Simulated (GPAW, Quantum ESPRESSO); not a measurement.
Consider TiS2 (P-3m1).

```xyz
3
Lattice="3.4120 0.0000 0.0000 -1.7060 2.9549 0.0000 0.0000 0.0000 5.6950" Properties=species:S:1:pos:R:3 pbc="T T T"
Ti    0.0000    0.0000    0.0000
S     1.7060    0.9850    4.2713
S     0.0000    1.9699    1.4238
```

Absorber: atom 1, with 6 S at 2.43 Å (octahedral, site symmetry -3m). Method: Quantum ESPRESSO XSpectra, PBE, excited-electron core hole (neutral cell), 9-atom cell with 5.9 Å between holes, 6×6×6 k points, dipole transitions, Lorentzian half width 0.3 eV up to 4 eV, rising linearly to 2.5 eV at 25 eV.

The database entry behind the starting cell is an old determination (1949), so it need not match the best structure at ambient conditions.

**Question.** Predict the near-edge structure at the Ti L₃ edge.

Main maxima up to 30 eV above the zero (height): 0.3 eV (6.65), 1.1 eV (4.15), 2.4 eV (5.38) and 9.4 eV (0.59). At an L edge the dipole rule selects empty d (and weakly s) states on the absorber, and the strong line at the onset measures the empty part of its d band. 2p–3d multiplets, which reshape such L edges, aren't in a one-electron spectrum. The total-energy difference is 456.71 eV. Two terms are added: -1.50 eV, since the hole is spin-paired here and a spin-polarised one costs that much less in the free atom (computed apart); −2.13 eV, a third of the tabulated L₂–L₃ splitting, since the scalar-relativistic hole is their mean. The photon energy is then 453.08 eV. The tabulated edge of the element is 453.8 eV. The functional leaves an error of a few eV in such absolute values.

The Ti L₃ spectrum (energy from the energy zero of the input (xe0, at the border of filled and empty states); intensity scaled to a mean of 1 over the first 20 eV; the points at xe0, where the cut of filled states can leave a spike, are interpolated; polarised curves are means over the symmetry-equivalent atoms):

```
E (eV)  isotropic  ε ⊥ c  ε ∥ c
  -2.0       0.20   0.20   0.21
  -1.5       0.32   0.31   0.32
  -1.0       0.57   0.56   0.59
  -0.5       1.39   1.34   1.49
   0.0       5.04   4.82   5.50
   0.5       5.58   5.80   5.14
   1.0       4.10   4.68   2.92
   1.5       3.26   3.30   3.19
   2.0       3.13   2.97   3.45
   2.5       4.98   4.59   5.75
   3.0       1.73   1.65   1.89
   3.5       1.02   1.01   1.04
   4.0       0.58   0.57   0.60
   4.5       0.32   0.31   0.33
   5.0       0.25   0.24   0.25
   5.5       0.22   0.22   0.22
   6.0       0.23   0.23   0.22
   6.5       0.27   0.28   0.24
   7.0       0.33   0.35   0.30
   7.5       0.40   0.43   0.36
   8.0       0.48   0.50   0.43
   8.5       0.53   0.56   0.49
   9.0       0.58   0.60   0.54
   9.5       0.59   0.60   0.57
  10.0       0.55   0.55   0.56
  10.5       0.52   0.51   0.54
  11.0       0.50   0.49   0.52
  11.5       0.49   0.48   0.50
  12.0       0.46   0.46   0.47
  12.5       0.43   0.43   0.43
  13.0       0.40   0.40   0.39
  13.5       0.38   0.38   0.37
  14.0       0.36   0.36   0.35
  14.5       0.34   0.34   0.34
  15.0       0.33   0.33   0.33
  15.5       0.33   0.33   0.33
  16.0       0.33   0.32   0.33
  16.5       0.32   0.32   0.33
  17.0       0.32   0.32   0.33
  17.5       0.33   0.32   0.33
  18.0       0.33   0.33   0.33
  18.5       0.34   0.34   0.34
  19.0       0.34   0.34   0.35
  19.5       0.35   0.35   0.36
  20.0       0.36   0.36   0.37
  20.5       0.37   0.37   0.38
  21.0       0.38   0.38   0.39
  21.5       0.39   0.39   0.40
  22.0       0.40   0.39   0.40
  22.5       0.40   0.40   0.40
  23.0       0.40   0.40   0.40
  23.5       0.40   0.41   0.40
  24.0       0.40   0.41   0.40
  24.5       0.41   0.41   0.40
  25.0       0.41   0.41   0.40
  25.5       0.41   0.41   0.41
  26.0       0.42   0.42   0.41
  26.5       0.42   0.42   0.42
  27.0       0.43   0.43   0.42
  27.5       0.43   0.43   0.43
  28.0       0.43   0.43   0.43
  28.5       0.43   0.43   0.43
  29.0       0.43   0.43   0.44
  29.5       0.43   0.43   0.44
  30.0       0.43   0.43   0.44
  30.5       0.43   0.43   0.44
  31.0       0.44   0.43   0.45
  31.5       0.44   0.44   0.45
  32.0       0.45   0.45   0.46
```

One-electron theory leaves out the 2p–3d multiplets that shape measured L edges of 3d elements, and the L₂ edge isn't added. The unit cell's mesh shows no gap over 0.35 eV. That is right for a metallic compound; for a small-gap or correlated insulator it would be the fault of the functional or of the assumed magnetic order, and the hole would be screened too well. The holes are only 5.9 Å apart, so the shape is probably not converged with cell size; no larger cell was run here. Lifetime broadening is put in by hand, and intensities beyond about 20 eV depend on it and on the partial waves; weight that the partial waves miss at high energy is lost. The structure is a published determination, not relaxed.

Measured cost of the runs behind these results (PBE, TiS2, cutoff 40 Ry), on shared hosts:

| program | run | atoms | k-mesh | core hole | hardware | wall time |
| --- | --- | --- | --- | --- | --- | --- |
| Quantum ESPRESSO's pw.x | SCF | 3 | 9×9×5 | – | 4 MPI ranks of Intel Xeon Platinum 8375C at 2.90GHz (Ice Lake) | 6.5 s |
| Quantum ESPRESSO's pw.x | SCF | 9 | 5×5×5 | XCH | 4 MPI ranks of Intel Xeon Platinum 8375C at 2.90GHz (Ice Lake) | 51 s |
| Quantum ESPRESSO's xspectra.x | a stored spectrum broadened anew | 9 | 6×6×6 | XCH | 1 thread of Intel Xeon Platinum 8375C at 2.90GHz (Ice Lake) | 19 s |

Each time is that of one step. Some steps read the files of earlier runs, which need not all be listed here.

[Banner, clock and machine lines of the logs are left out without a mark of their own.]

[Logs are printed without paths, hosts, clocks, repeated set-up lines and the standing remarks that a program may print on its own settings, such as how far it seeks lower states.]

[Hosts, paths, dates, database ids (printed as entryN), source tags and the programs' standing remarks are cut or masked in the printed files.]

[Lists of maxima count a maximum above −3 eV only where it reaches 4 % of the highest in the window and stands out from its surroundings by 2 % of it (1.5 % where it reaches 55 %); shoulders and weaker maxima are passed over, and of the rest the first, up to two pre-edge ones and the few strongest are named.]

[This study's Quantum ESPRESSO runs used version 7.5.]
